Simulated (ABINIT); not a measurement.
# KF (Carobbiite): making up for missing bands, part 2 of 2

Can a closure trick stand in for empty bands in GW on KF (Carobbiite)?

ABINIT 10.8.3.22 (patched build); PBE and many-body steps on it, plane waves. Known limits of the many-body steps: not at the basis limit; coarse k mesh.

So far. Step 4 (48 bands): The gap on the mesh goes from 6.20 eV to 9.54 eV, a correction of +3.34 eV. Step 6 (16 bands): Against G0W0 in ABINIT (4×4×4 mesh, 48 bands, screening to 122.5 eV, Godby-Needs plasmon pole), the gap moves by +0.681 eV.

## (7) Screening, 4×4×4 mesh, 16 bands, screening to 122.5 eV

This step: RPA screening on PBE, plane waves, norm-conserving pseudopotentials.

run.abi reads:

```
acell 3*1.0 Angstrom
rprim 
  -0.000000000000 2.671850000000 2.671850000000
  2.671850000000 -0.000000000000 2.671850000000
  2.671850000000 2.671850000000 0.000000000000
ntypat 2
znucl 19 9
natom 2
typat 1 2
xred 
  0.000000000000 0.000000000000 0.000000000000
  0.500000000000 0.500000000000 0.500000000000
pp_dirpath "pseudos"
pseudos "K.upf, F.upf"
ecut 36
ngkpt 4 4 4
nshiftk 1
shiftk 0 0 0
kptopt 1
chksymbreak 0
istwfk *1
occopt 1
irdwfk 1
optdriver 3
nband 16
ecuteps 4.5
inclvkb 2
awtr 1
symchi 1
gwcomp 1
gwencomp 1.5
indata_prefix "in"
outdata_prefix "out"
tmpdata_prefix "tmp"
```

Run with:

```sh
> abinit run.abi > log
```

Numbers of over 12 decimals in the logs are rounded to 6 here.

The log of the run:

```text
.Version 10.8.3.22 of ABINIT. v10.8.2 released Aug 2026.

 Symmetries : space group Fm -3 m (#225); Bravais cF (face-center cubic)
[... echo of the input left out ...]
== DATASET  1 ==================================================================
-   mpi_nproc: 1, omp_nthreads: -1 (-1 if OMP is not activated)

--- !DatasetInfo
iteration_state: {dtset: 1, }
dimensions: {natom: 2, nkpt: 8, mband: 16, nsppol: 1, nspinor: 1, nspden: 1, mpw: 2685, }
cutoff_energies: {ecut:  36.0, pawecutdg:  -1.0, }
[...]
--------------------------------------------------------------------------------
[... chi0 elements left out ...]
 For q-point:  0.000010 0.000020 0.000030
  dielectric constant =   1.7942
  dielectric constant without local fields =   1.9419

  Average fulfillment of the sum rule on Im[epsilon] for q-point    1 :     98.14  [%]
[... wings left out ...]
  q-point number  2        q = ( 0.250000, 0.000000, 0.000000) [r.l.u.]
--------------------------------------------------------------------------------
[... chi0 elements left out ...]
  Average fulfillment of the sum rule on Im[epsilon] for q-point    2 :    108.44  [%]

 [... 6 further q-points ...]
```

The job ended after 11 s (1 MPI rank of Arm Neoverse V2, shared host; peak memory 0.14 GiB).

Numbers from this step:

```
ε∞ with local fields, on this mesh, along the program's q direction : 1.794
the same without local fields                                       : 1.942
plasma frequency                                                    : 24.05 eV
plane waves in the screening matrix                                 : 113
```

## (8) 16 bands, completed

This step: G0W0 on PBE, plane waves, norm-conserving pseudopotentials.

Edit run.abi of step 7 so:

```diff
@@ -23,8 +23,15 @@
 irdwfk 1
-optdriver 3
+optdriver 4
 nband 16
+gwcalctyp 0
+ecutsigx 36
+symsigma 1
+nkptgw 1
+kptgw 
+  0.0000000000 0.0000000000 0.0000000000
+bdgw 
+  6 12
 ecuteps 4.5
-inclvkb 2
-awtr 1
-symchi 1
+irdscr 1
+ppmodel 1
 gwcomp 1
```

Run with:

```sh
> abinit run.abi > log
```

The log of the run:

```text
.Version 10.8.3.22 of ABINIT. v10.8.2 released Aug 2026.

 Symmetries : space group Fm -3 m (#225); Bravais cF (face-center cubic)
[... echo of the input left out ...]
== DATASET  1 ==================================================================
-   mpi_nproc: 1, omp_nthreads: -1 (-1 if OMP is not activated)

--- !DatasetInfo
iteration_state: {dtset: 1, }
dimensions: {natom: 2, nkpt: 8, mband: 16, nsppol: 1, nspinor: 1, nspden: 1, mpw: 2685, }
cutoff_energies: {ecut:  36.0, pawecutdg:  -1.0, }
[...]
10  10.825 -10.841  -4.968  -2.842   0.911  -0.098  -8.080   2.761  13.586
       11  10.825 -10.841  -4.968  -2.842   0.911  -0.098  -8.080   2.761  13.586
       12  10.825 -10.841  -4.968  -2.842   0.911  -0.098  -8.080   2.761  13.586

== END DATASET(S) ==============================================================
================================================================================

 -outvars: echo values of variables after computation  --------
           etotal      0.0000000000E+00
            nband          16
             nkpt           8
          spgroup         225
 [... the other variables as echoed above ...]

 Calculation completed.
```

Elapsed: 2.6 s, on 1 MPI rank; peak memory 0.17 GiB.

This step gave:

```yaml
g0w0_gap_on_the_points_computed: 10.14 eV
starting_gap_on_the_mesh: 6.200 eV
k_of_the_valence_top: 0, 0, 0
k_of_the_conduction_bottom: 0, 0, 0
least_direct_g0w0_gap_on_the_computed_points: 10.14 eV
```

Against G0W0 in ABINIT (4×4×4 mesh, 48 bands, screening to 122.5 eV, Godby-Needs plasmon pole), the gap moves by +0.594 eV.

## (9) Screening, 4×4×4 mesh, 22 bands, screening to 122.5 eV

This step: RPA screening on PBE, plane waves, norm-conserving pseudopotentials.

Edit run.abi of step 8 so:

```diff
@@ -23,17 +23,8 @@
 irdwfk 1
-optdriver 4
-nband 16
-gwcalctyp 0
-ecutsigx 36
-symsigma 1
-nkptgw 1
-kptgw 
-  0.0000000000 0.0000000000 0.0000000000
-bdgw 
-  6 12
+optdriver 3
+nband 22
 ecuteps 4.5
-irdscr 1
-ppmodel 1
-gwcomp 1
-gwencomp 1.5
+inclvkb 2
+awtr 1
+symchi 1
 indata_prefix "in"
```

Run with:

```sh
> abinit run.abi > log
```

The log of the run:

```text
.Version 10.8.3.22 of ABINIT. v10.8.2 released Aug 2026.

 Symmetries : space group Fm -3 m (#225); Bravais cF (face-center cubic)
[... echo of the input left out ...]
== DATASET  1 ==================================================================
-   mpi_nproc: 1, omp_nthreads: -1 (-1 if OMP is not activated)

--- !DatasetInfo
iteration_state: {dtset: 1, }
dimensions: {natom: 2, nkpt: 8, mband: 22, nsppol: 1, nspinor: 1, nspden: 1, mpw: 2685, }
cutoff_energies: {ecut:  36.0, pawecutdg:  -1.0, }
[...]
--------------------------------------------------------------------------------
[... chi0 elements left out ...]
 For q-point:  0.000010 0.000020 0.000030
  dielectric constant =   1.8546
  dielectric constant without local fields =   2.0403

  Average fulfillment of the sum rule on Im[epsilon] for q-point    1 :     23.52  [%]
[... wings left out ...]
  q-point number  2        q = ( 0.250000, 0.000000, 0.000000) [r.l.u.]
--------------------------------------------------------------------------------
[... chi0 elements left out ...]
  Average fulfillment of the sum rule on Im[epsilon] for q-point    2 :     44.31  [%]

 [... 6 further q-points ...]
```

Elapsed: 5.9 s, on 1 MPI rank; peak memory 0.14 GiB.

Numbers from this step:

```
ε∞ with local fields, on this mesh, along the program's q direction : 1.855
the same without local fields                                       : 2.040
plasma frequency                                                    : 24.05 eV
plane waves in the screening matrix                                 : 113
```

## (10) 22 bands

This step: G0W0 on PBE, plane waves, norm-conserving pseudopotentials.

Edit run.abi of step 9 so:

```diff
@@ -23,8 +23,15 @@
 irdwfk 1
-optdriver 3
+optdriver 4
 nband 22
+gwcalctyp 0
+ecutsigx 36
+symsigma 1
+nkptgw 1
+kptgw 
+  0.0000000000 0.0000000000 0.0000000000
+bdgw 
+  6 12
 ecuteps 4.5
-inclvkb 2
-awtr 1
-symchi 1
+irdscr 1
+ppmodel 1
 indata_prefix "in"
```

Run with:

```sh
> abinit run.abi > log
```

The log of the run:

```text
.Version 10.8.3.22 of ABINIT. v10.8.2 released Aug 2026.

 Symmetries : space group Fm -3 m (#225); Bravais cF (face-center cubic)
[... echo of the input left out ...]
== DATASET  1 ==================================================================
-   mpi_nproc: 1, omp_nthreads: -1 (-1 if OMP is not activated)

--- !DatasetInfo
iteration_state: {dtset: 1, }
dimensions: {natom: 2, nkpt: 8, mband: 22, nsppol: 1, nspinor: 1, nspden: 1, mpw: 2685, }
cutoff_energies: {ecut:  36.0, pawecutdg:  -1.0, }
[...]
10  10.825 -10.841  -4.968  -2.038   0.900  -0.111  -7.390   3.451  14.276
       11  10.825 -10.841  -4.968  -2.038   0.900  -0.111  -7.390   3.451  14.276
       12  10.825 -10.841  -4.968  -2.038   0.900  -0.111  -7.390   3.451  14.276

== END DATASET(S) ==============================================================
================================================================================

 -outvars: echo values of variables after computation  --------
           etotal      0.0000000000E+00
            nband          22
             nkpt           8
          spgroup         225
 [... the other variables as echoed above ...]

 Calculation completed.
```

It took 2.8 s on 1 MPI rank; peak memory 0.18 GiB.

This step gave:

- G0W0 gap on the points computed: 9.808 eV
- starting gap on the mesh: 6.200 eV
- k of the valence top: 0, 0, 0
- k of the conduction bottom: 0, 0, 0
- least direct G0W0 gap on the computed points: 9.808 eV

Against G0W0 in ABINIT (4×4×4 mesh, 48 bands, screening to 122.5 eV, Godby-Needs plasmon pole), the gap moves by +0.266 eV.

## (11) Screening, 4×4×4 mesh, 22 bands, screening to 122.5 eV

This step: RPA screening on PBE, plane waves, norm-conserving pseudopotentials.

Edit run.abi of step 10 so:

```diff
@@ -23,15 +23,10 @@
 irdwfk 1
-optdriver 4
+optdriver 3
 nband 22
-gwcalctyp 0
-ecutsigx 36
-symsigma 1
-nkptgw 1
-kptgw 
-  0.0000000000 0.0000000000 0.0000000000
-bdgw 
-  6 12
 ecuteps 4.5
-irdscr 1
-ppmodel 1
+inclvkb 2
+awtr 1
+symchi 1
+gwcomp 1
+gwencomp 2
 indata_prefix "in"
```

Run with:

```sh
> abinit run.abi > log
```

The log of the run:

```text
.Version 10.8.3.22 of ABINIT. v10.8.2 released Aug 2026.

 Symmetries : space group Fm -3 m (#225); Bravais cF (face-center cubic)
[... echo of the input left out ...]
== DATASET  1 ==================================================================
-   mpi_nproc: 1, omp_nthreads: -1 (-1 if OMP is not activated)

--- !DatasetInfo
iteration_state: {dtset: 1, }
dimensions: {natom: 2, nkpt: 8, mband: 22, nsppol: 1, nspinor: 1, nspden: 1, mpw: 2685, }
cutoff_energies: {ecut:  36.0, pawecutdg:  -1.0, }
[...]
--------------------------------------------------------------------------------
[... chi0 elements left out ...]
 For q-point:  0.000010 0.000020 0.000030
  dielectric constant =   1.8616
  dielectric constant without local fields =   2.0403

  Average fulfillment of the sum rule on Im[epsilon] for q-point    1 :    105.60  [%]
[... wings left out ...]
  q-point number  2        q = ( 0.250000, 0.000000, 0.000000) [r.l.u.]
--------------------------------------------------------------------------------
[... chi0 elements left out ...]
  Average fulfillment of the sum rule on Im[epsilon] for q-point    2 :    107.01  [%]

 [... 6 further q-points ...]
```

Wall time 13 s (1 MPI rank); peak memory 0.15 GiB.

This step gave:

```yaml
eps_infinity_with_local_fields_on_this_mesh_along_the_program_s_q_direction: 1.862
the_same_without_local_fields: 2.040
plasma_frequency: 24.05 eV
plane_waves_in_the_screening_matrix: 113
```

## (12) 22 bands, completed

This step: G0W0 on PBE, plane waves, norm-conserving pseudopotentials.

Edit run.abi of step 11 so:

```diff
@@ -23,8 +23,15 @@
 irdwfk 1
-optdriver 3
+optdriver 4
 nband 22
+gwcalctyp 0
+ecutsigx 36
+symsigma 1
+nkptgw 1
+kptgw 
+  0.0000000000 0.0000000000 0.0000000000
+bdgw 
+  6 12
 ecuteps 4.5
-inclvkb 2
-awtr 1
-symchi 1
+irdscr 1
+ppmodel 1
 gwcomp 1
```

Run with:

```sh
> abinit run.abi > log
```

The log of the run:

```text
.Version 10.8.3.22 of ABINIT. v10.8.2 released Aug 2026.

 Symmetries : space group Fm -3 m (#225); Bravais cF (face-center cubic)
[... echo of the input left out ...]
== DATASET  1 ==================================================================
-   mpi_nproc: 1, omp_nthreads: -1 (-1 if OMP is not activated)

--- !DatasetInfo
iteration_state: {dtset: 1, }
dimensions: {natom: 2, nkpt: 8, mband: 22, nsppol: 1, nspinor: 1, nspden: 1, mpw: 2685, }
cutoff_energies: {ecut:  36.0, pawecutdg:  -1.0, }
[...]
10  10.825 -10.841  -4.968  -2.925   0.902  -0.109  -8.183   2.658  13.483
       11  10.825 -10.841  -4.968  -2.925   0.902  -0.109  -8.183   2.658  13.483
       12  10.825 -10.841  -4.968  -2.925   0.902  -0.109  -8.183   2.658  13.483

== END DATASET(S) ==============================================================
================================================================================

 -outvars: echo values of variables after computation  --------
           etotal      0.0000000000E+00
            nband          22
             nkpt           8
          spgroup         225
 [... the other variables as echoed above ...]

 Calculation completed.
```

The job ended after 3 s (1 MPI rank; peak memory 0.17 GiB).

Numbers from this step:

| Property | Result |
| --- | --- |
| G0W0 gap on the points computed | 9.84 eV |
| starting gap on the mesh | 6.200 eV |
| k of the valence top | 0, 0, 0 |
| k of the conduction bottom | 0, 0, 0 |
| least direct G0W0 gap on the computed points | 9.84 eV |

Against G0W0 in ABINIT (4×4×4 mesh, 48 bands, screening to 122.5 eV, Godby-Needs plasmon pole), the gap moves by +0.298 eV.

## (13) The runs together

Times are wall times on 1 MPI rank of Arm Neoverse V2, shared host, good to a factor of about two. A run's time includes the screening step that it read.

```tsv
run	mesh	bands	screening cutoff (eV)	DFT gap (eV)	gap on the mesh (eV)	direct (eV)	ε∞ used	time
48 bands	4×4×4	48	122.5	6.200	9.542	9.542	1.89	17 s
16 bands	4×4×4	16	122.5	6.200	10.223	10.223	1.78	6.7 s
16 bands, completed	4×4×4	16	122.5	6.200	10.136	10.136	1.79	14 s
22 bands	4×4×4	22	122.5	6.200	9.808	9.808	1.85	8.7 s
22 bands, completed	4×4×4	22	122.5	6.200	9.840	9.840	1.86	16 s
```

## (14) What came out

* 48 bands: 9.542 eV
* 16 bands: 10.223 eV
* 16 bands, completed: 10.136 eV
* 22 bands: 9.808 eV
* 22 bands, completed: 9.840 eV

What this shows: 16 bands: +0.681 eV against 48 bands. 16 bands, completed: +0.594 eV against 48 bands. 22 bands: +0.266 eV against 48 bands. 22 bands, completed: +0.298 eV against 48 bands. The row with most bands is itself short of the limit, so it is no exact reference, and agreement of a truncated run with it can be a cancellation between the edges. In the G0W0 runs levels were corrected at 1 k point alone, so a gap called «on the mesh» is the least over those, and an edge elsewhere would be missed. The 4×4×4 mesh is coarse for this cell, which bears on the long-range parts of exchange and screening.

[Paths, hosts, dates, memory and timing lines, banners, echoed tables and standing remarks are left out of the program output.]

[Logs are printed without paths, hosts, clocks, repeated set-up lines and the standing remarks that a program may print on its own settings, such as how far it seeks lower states.]

[Runs of the session that timed out or met a known fault of the program may be left out.]

[Hosts, paths, dates, database ids (printed as entryN), source tags and the programs' standing remarks are cut or masked in the printed files.]

[G0W0 gaps are taken among the corrected bands and points alone; a level outside them can change the order at an edge.]

[Where the unnamed code stands beside ABINIT at settings called matched, ABINIT's density can come from a denser mesh and the files from another edition; pairs whose starting gaps differed by over 0.03 eV were left out, so agreement reads better than it is.]
